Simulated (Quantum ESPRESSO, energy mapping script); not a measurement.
# MnSe: exchange couplings from total energies, part 2 of 3

Aim: the exchange couplings of MnSe from the energies of a few collinear orders, and the ordering temperature that they give.

PBE with U = 3 eV on Mn d, ortho-atomic projectors; plane waves, U on orthogonalised atomic orbitals unless named otherwise, collinear spin, no spin–orbit coupling.

So far. Step 3 (Run 2 (compensated +−; cell A, 4 atoms)): The run ends antiferromagnetic, 65.08 meV a magnetic atom below the parallel order of its cell. Step 4 (Run 3 (parallel; cell B, 4 atoms)): The run ends ferromagnetic. For each magnetic atom its energy differs from the parallel run of the first cell by -0.93 meV, an error that one common reference would have brought in.

The database entry behind the starting cell differs from later determinations by our own check (about 0.4 % short), so it need not match the best structure at ambient conditions.

### Step 5. Compensated +− start in cell B (4 atoms)

Level of this step: PBE with U = 3 eV on Mn d, ortho-atomic projectors, GBRV potentials (Quantum ESPRESSO).

This order reverses 8 of the 12 neighbours at 3.85 Å, 0 of the 6 neighbours at 5.44 Å and 16 of the 24 neighbours at 6.66 Å, counted for an average magnetic atom.

Input file pw.in:

```
&control
  calculation = 'scf'
  prefix = 'pw'
  outdir = './tmp/'
  pseudo_dir = './pseudo/'
  verbosity = 'low'
/
&system
  ibrav = 0
  nat = 4
  ntyp = 3
  ecutwfc = 45
  ecutrho = 360
  nbnd = 33
  occupations = 'smearing'
  smearing = 'fd'
  degauss = 0.00367493
  nspin = 2
  starting_magnetization(1) = 0.3000
  starting_magnetization(2) = -0.3000
/
&electrons
  conv_thr = 1.0e-08
  electron_maxstep = 120
  mixing_beta = 0.3
  mixing_mode = 'plain'
/
ATOMIC_SPECIES
  Mn1 54.9380 Mn.upf
  Mn2 54.9380 Mn.upf
  Se 78.9710 Se.upf
CELL_PARAMETERS angstrom
  0.00000000 -2.72000000 -2.72000000
  0.00000000 2.72000000 -2.72000000
  5.44000000 0.00000000 0.00000000
ATOMIC_POSITIONS crystal
  Mn1 0.50000000 0.50000000 0.50000000
  Mn2 0.00000000 0.00000000 0.00000000
  Se 0.50000000 0.50000000 0.00000000
  Se 0.00000000 0.00000000 0.50000000
K_POINTS automatic
  6 6 4 0 0 0
HUBBARD {ortho-atomic}
U Mn1-3d 3
U Mn2-3d 3
```

The run is started by

```console
$ OMP_NUM_THREADS=1 mpirun -n 4 pw.x -nk 4 -in pw.in > pw.out
```

The log of the run:

```text
[banner, memory and clock lines left out]
Program PWSCF v.7.5 starts
[...]
unit-cell volume          =     543.2044 (a.u.)^3
     number of atoms/cell      =            4
[...]
number of electrons       =        42.00
     number of Kohn-Sham states=           33
     kinetic-energy cutoff     =      45.0000  Ry
     charge density cutoff     =     360.0000  Ry
[...]
The total energy is F=E-TS. E is the sum of the following terms:
     one-electron contribution =    -280.12487844 Ry
     hartree contribution      =     154.41007394 Ry
     xc contribution           =    -113.02462025 Ry
     ewald contribution        =    -270.97003916 Ry
     Hubbard energy            =       0.06816293 Ry
     total magnetization       =    -0.00 Bohr mag/cell
     absolute magnetization    =     9.68 Bohr mag/cell
     convergence has been achieved in  11 iterations
[key lines of the parts left out:]
!    total energy              =    -509.64140622 Ry
the Fermi energy is     9.7677 ev
```

Elapsed: 26 s, on 4 MPI ranks of Arm Neoverse V2, shared host; peak memory 0.64 GiB; 1.7 min of CPU time.

The run ends antiferromagnetic, 19.99 meV a magnetic atom below the parallel order of its cell.

### Step 6. Run 5 (parallel; cell C, 6 atoms)

A new cell needs its own zero of energy.

Input file pw.in:

```
&control
  calculation = 'scf'
  prefix = 'pw'
  outdir = './tmp/'
  pseudo_dir = './pseudo/'
  verbosity = 'low'
/
&system
  ibrav = 0
  nat = 6
  ntyp = 2
  ecutwfc = 45
  ecutrho = 360
  nbnd = 54
  occupations = 'smearing'
  smearing = 'fd'
  degauss = 0.00367493
  nspin = 2
  starting_magnetization(1) = 0.3000
/
&electrons
  conv_thr = 1.5e-08
  electron_maxstep = 120
  mixing_beta = 0.3
  mixing_mode = 'plain'
/
ATOMIC_SPECIES
  Mn 54.9380 Mn.upf
  Se 78.9710 Se.upf
CELL_PARAMETERS angstrom
  0.00000000 2.72000000 2.72000000
  0.00000000 2.72000000 -2.72000000
  -8.16000000 -2.72000000 0.00000000
ATOMIC_POSITIONS crystal
  Mn 0.00000000 0.00000000 0.00000000
  Mn 0.33333333 0.33333333 0.66666667
  Mn 0.66666667 0.66666667 0.33333333
  Se 0.83333333 0.83333333 0.66666667
  Se 0.16666667 0.16666667 0.33333333
  Se 0.50000000 0.50000000 0.00000000
K_POINTS automatic
  6 6 6 0 0 0
HUBBARD {ortho-atomic}
U Mn-3d 3
```

The log of the run:

```text
[banner, memory and clock lines left out]
Program PWSCF v.7.5 starts
[...]
unit-cell volume          =     814.8066 (a.u.)^3
     number of atoms/cell      =            6
[...]
number of electrons       =        63.00
     number of Kohn-Sham states=           54
     kinetic-energy cutoff     =      45.0000  Ry
     charge density cutoff     =     360.0000  Ry
[...]
The total energy is F=E-TS. E is the sum of the following terms:
     one-electron contribution =    -420.14706284 Ry
     hartree contribution      =     231.60374920 Ry
     xc contribution           =    -169.55634539 Ry
     ewald contribution        =    -406.45505874 Ry
     Hubbard energy            =       0.09709470 Ry
     total magnetization       =    15.00 Bohr mag/cell
     absolute magnetization    =    15.00 Bohr mag/cell
     convergence has been achieved in  11 iterations
[key lines of the parts left out:]
!    total energy              =    -764.45776694 Ry
the Fermi energy is     9.8156 ev
```

It took 62 s on 4 MPI ranks; peak memory 0.96 GiB; 4.1 min of CPU time.

The run ends ferromagnetic. For each magnetic atom its energy differs from the parallel run of the first cell by -1.26 meV, an error that one common reference would have brought in.

### Step 7. Order 6: uncompensated ++−, cell C of 6 atoms

This order reverses 5.33 of the 12 neighbours at 3.85 Å, 1.33 of the 6 neighbours at 5.44 Å and 16 of the 24 neighbours at 6.66 Å, counted for an average magnetic atom.

Changes to pw.in since step 6:

```diff
@@ -10,6 +10,6 @@
   nat = 6
-  ntyp = 2
+  ntyp = 3
   ecutwfc = 45
   ecutrho = 360
-  nbnd = 54
+  nbnd = 49
   occupations = 'smearing'
@@ -19,2 +19,3 @@
   starting_magnetization(1) = 0.3000
+  starting_magnetization(2) = -0.3000
 /
@@ -27,3 +28,4 @@
 ATOMIC_SPECIES
-  Mn 54.9380 Mn.upf
+  Mn1 54.9380 Mn.upf
+  Mn2 54.9380 Mn.upf
   Se 78.9710 Se.upf
@@ -34,5 +36,5 @@
 ATOMIC_POSITIONS crystal
-  Mn 0.00000000 0.00000000 0.00000000
-  Mn 0.33333333 0.33333333 0.66666667
-  Mn 0.66666667 0.66666667 0.33333333
+  Mn1 0.00000000 0.00000000 0.00000000
+  Mn1 0.33333333 0.33333333 0.66666667
+  Mn2 0.66666667 0.66666667 0.33333333
   Se 0.83333333 0.83333333 0.66666667
@@ -43,2 +45,3 @@
 HUBBARD {ortho-atomic}
-U Mn-3d 3
+U Mn1-3d 3
+U Mn2-3d 3
```

The log of the run:

```text
[banner, memory and clock lines left out]
Program PWSCF v.7.5 starts
[...]
unit-cell volume          =     814.8066 (a.u.)^3
     number of atoms/cell      =            6
[...]
number of electrons       =        63.00
     number of Kohn-Sham states=           49
     kinetic-energy cutoff     =      45.0000  Ry
     charge density cutoff     =     360.0000  Ry
[...]
The total energy is F=E-TS. E is the sum of the following terms:
     one-electron contribution =    -420.28436116 Ry
     hartree contribution      =     231.70738694 Ry
     xc contribution           =    -169.53701896 Ry
     ewald contribution        =    -406.45505874 Ry
     Hubbard energy            =       0.10432344 Ry
     total magnetization       =     5.00 Bohr mag/cell
     absolute magnetization    =    14.50 Bohr mag/cell
     convergence has been achieved in  12 iterations
[key lines of the parts left out:]
!    total energy              =    -764.46473348 Ry
the Fermi energy is     9.9176 ev
```

Wall time 78 s (4 MPI ranks); peak memory 0.96 GiB; 5.2 min of CPU time.

The run ends ferrimagnetic, 31.91 meV a magnetic atom below the parallel order of its cell.

### Step 8. Run 7 (parallel; cell D, 6 atoms)

The parallel order again, as the reference for this cell.

This run holds the same structure in another cell (c 8.601 → 9.422 Å, α 102.9 → 90.0°, β 102.9 → 90.0°, γ 90.0 → 120.0°).

Input file pw.in:

```
&control
  calculation = 'scf'
  prefix = 'pw'
  outdir = './tmp/'
  pseudo_dir = './pseudo/'
  verbosity = 'low'
/
&system
  ibrav = 0
  nat = 6
  ntyp = 2
  ecutwfc = 45
  ecutrho = 360
  nbnd = 54
  occupations = 'smearing'
  smearing = 'fd'
  degauss = 0.00367493
  nspin = 2
  starting_magnetization(1) = 0.3000
/
&electrons
  conv_thr = 1.5e-08
  electron_maxstep = 120
  mixing_beta = 0.3
  mixing_mode = 'plain'
/
ATOMIC_SPECIES
  Mn 54.9380 Mn.upf
  Se 78.9710 Se.upf
CELL_PARAMETERS angstrom
  0.00000000 2.72000000 2.72000000
  -2.72000000 0.00000000 -2.72000000
  -5.44000000 -5.44000000 5.44000000
ATOMIC_POSITIONS crystal
  Mn 0.00000000 0.00000000 0.00000000
  Mn 0.33333333 0.66666667 0.66666667
  Mn 0.66666667 0.33333333 0.33333333
  Se 0.66666667 0.33333333 0.83333333
  Se 0.00000000 0.00000000 0.50000000
  Se 0.33333333 0.66666667 0.16666667
K_POINTS automatic
  6 6 3 0 0 0
HUBBARD {ortho-atomic}
U Mn-3d 3
```

The log of the run:

```text
[banner, memory and clock lines left out]
Program PWSCF v.7.5 starts
[...]
unit-cell volume          =     814.8066 (a.u.)^3
     number of atoms/cell      =            6
[...]
number of electrons       =        63.00
     number of Kohn-Sham states=           54
     kinetic-energy cutoff     =      45.0000  Ry
     charge density cutoff     =     360.0000  Ry
[...]
The total energy is F=E-TS. E is the sum of the following terms:
     one-electron contribution =    -420.14691740 Ry
     hartree contribution      =     231.60385548 Ry
     xc contribution           =    -169.55630566 Ry
     ewald contribution        =    -406.45505874 Ry
     Hubbard energy            =       0.09712542 Ry
     total magnetization       =    15.00 Bohr mag/cell
     absolute magnetization    =    15.00 Bohr mag/cell
     convergence has been achieved in  11 iterations
[key lines of the parts left out:]
!    total energy              =    -764.45751502 Ry
the Fermi energy is     9.7981 ev
```

The job ended after 44 s (4 MPI ranks; peak memory 0.83 GiB).

The run ends ferromagnetic. For each magnetic atom its energy differs from the parallel run of the first cell by 0.04 meV, an error that one common reference would have brought in.

### Step 9. Uncompensated ++− start in cell D (6 atoms)

This order reverses 4 of the 12 neighbours at 3.85 Å, 4 of the 6 neighbours at 5.44 Å and 12 of the 24 neighbours at 6.66 Å, counted for an average magnetic atom.

Changes to pw.in since step 8:

```diff
@@ -10,6 +10,6 @@
   nat = 6
-  ntyp = 2
+  ntyp = 3
   ecutwfc = 45
   ecutrho = 360
-  nbnd = 54
+  nbnd = 49
   occupations = 'smearing'
@@ -19,2 +19,3 @@
   starting_magnetization(1) = 0.3000
+  starting_magnetization(2) = -0.3000
 /
@@ -27,3 +28,4 @@
 ATOMIC_SPECIES
-  Mn 54.9380 Mn.upf
+  Mn1 54.9380 Mn.upf
+  Mn2 54.9380 Mn.upf
   Se 78.9710 Se.upf
@@ -34,5 +36,5 @@
 ATOMIC_POSITIONS crystal
-  Mn 0.00000000 0.00000000 0.00000000
-  Mn 0.33333333 0.66666667 0.66666667
-  Mn 0.66666667 0.33333333 0.33333333
+  Mn1 0.00000000 0.00000000 0.00000000
+  Mn1 0.33333333 0.66666667 0.66666667
+  Mn2 0.66666667 0.33333333 0.33333333
   Se 0.66666667 0.33333333 0.83333333
@@ -43,2 +45,3 @@
 HUBBARD {ortho-atomic}
-U Mn-3d 3
+U Mn1-3d 3
+U Mn2-3d 3
```

The log of the run:

```text
[banner, memory and clock lines left out]
Program PWSCF v.7.5 starts
[...]
unit-cell volume          =     814.8066 (a.u.)^3
     number of atoms/cell      =            6
[...]
number of electrons       =        63.00
     number of Kohn-Sham states=           49
     kinetic-energy cutoff     =      45.0000  Ry
     charge density cutoff     =     360.0000  Ry
[...]
The total energy is F=E-TS. E is the sum of the following terms:
     one-electron contribution =    -420.45334454 Ry
     hartree contribution      =     231.86173542 Ry
     xc contribution           =    -169.53183446 Ry
     ewald contribution        =    -406.45505874 Ry
     Hubbard energy            =       0.10931022 Ry
     total magnetization       =     5.00 Bohr mag/cell
     absolute magnetization    =    14.32 Bohr mag/cell
     convergence has been achieved in  12 iterations
[key lines of the parts left out:]
!    total energy              =    -764.46919243 Ry
the Fermi energy is     9.8257 ev
```

The job ended after 55 s (4 MPI ranks; peak memory 0.77 GiB).

The run ends ferrimagnetic, 53.44 meV a magnetic atom below the parallel order of its cell.

### Step 10. Order 9: parallel, cell E of 6 atoms

The parallel order again, as the reference for this cell.

This run holds the same structure in another cell (b 3.847 → 5.440 Å, c 9.422 → 6.663 Å, α 90.0 → 114.1°, β 90.0 → 106.8°, γ 120.0 → 90.0°).

Input file pw.in:

```
&control
  calculation = 'scf'
  prefix = 'pw'
  outdir = './tmp/'
  pseudo_dir = './pseudo/'
  verbosity = 'low'
/
&system
  ibrav = 0
  nat = 6
  ntyp = 2
  ecutwfc = 45
  ecutrho = 360
  nbnd = 54
  occupations = 'smearing'
  smearing = 'fd'
  degauss = 0.00367493
  nspin = 2
  starting_magnetization(1) = 0.3000
/
&electrons
  conv_thr = 1.5e-08
  electron_maxstep = 120
  mixing_beta = 0.3
  mixing_mode = 'plain'
/
ATOMIC_SPECIES
  Mn 54.9380 Mn.upf
  Se 78.9710 Se.upf
CELL_PARAMETERS angstrom
  0.00000000 -2.72000000 -2.72000000
  -5.44000000 0.00000000 0.00000000
  2.72000000 5.44000000 -2.72000000
ATOMIC_POSITIONS crystal
  Mn 0.66666667 0.66666667 0.33333333
  Mn 0.33333333 0.33333333 0.66666667
  Mn 0.00000000 0.00000000 0.00000000
  Se 0.66666667 0.16666667 0.33333333
  Se 0.33333333 0.83333333 0.66666667
  Se 0.00000000 0.50000000 0.00000000
K_POINTS automatic
  6 6 6 0 0 0
HUBBARD {ortho-atomic}
U Mn-3d 3
```

The log of the run:

```text
[banner, memory and clock lines left out]
Program PWSCF v.7.5 starts
[...]
unit-cell volume          =     814.8066 (a.u.)^3
     number of atoms/cell      =            6
[...]
number of electrons       =        63.00
     number of Kohn-Sham states=           54
     kinetic-energy cutoff     =      45.0000  Ry
     charge density cutoff     =     360.0000  Ry
[...]
The total energy is F=E-TS. E is the sum of the following terms:
     one-electron contribution =    -420.14744354 Ry
     hartree contribution      =     231.60331857 Ry
     xc contribution           =    -169.55583086 Ry
     ewald contribution        =    -406.45505874 Ry
     Hubbard energy            =       0.09710054 Ry
     total magnetization       =    15.00 Bohr mag/cell
     absolute magnetization    =    15.00 Bohr mag/cell
     convergence has been achieved in  12 iterations
[key lines of the parts left out:]
!    total energy              =    -764.45804016 Ry
the Fermi energy is     9.8154 ev
```

It took 1.8 min on 4 MPI ranks; peak memory 1.1 GiB; 7.3 min of CPU time.

The run ends ferromagnetic. For each magnetic atom its energy differs from the parallel run of the first cell by -2.54 meV, an error that one common reference would have brought in.

(Continued in part 3 of 3.)

[Logs and program files are shortened in this print: banners, set-up blocks, solver, clock and traceback lines can be left out without a mark of their own.]

[Logs are printed without paths, hosts, clocks, repeated set-up lines and the standing remarks that a program may print on its own settings, such as how far it seeks lower states.]

[Hosts, paths, dates, database ids (printed as entryN), source tags and the programs' standing remarks are cut or masked in the printed files.]

[Where a cell is said to come from a database of computed structures, the database is the Materials Project.]
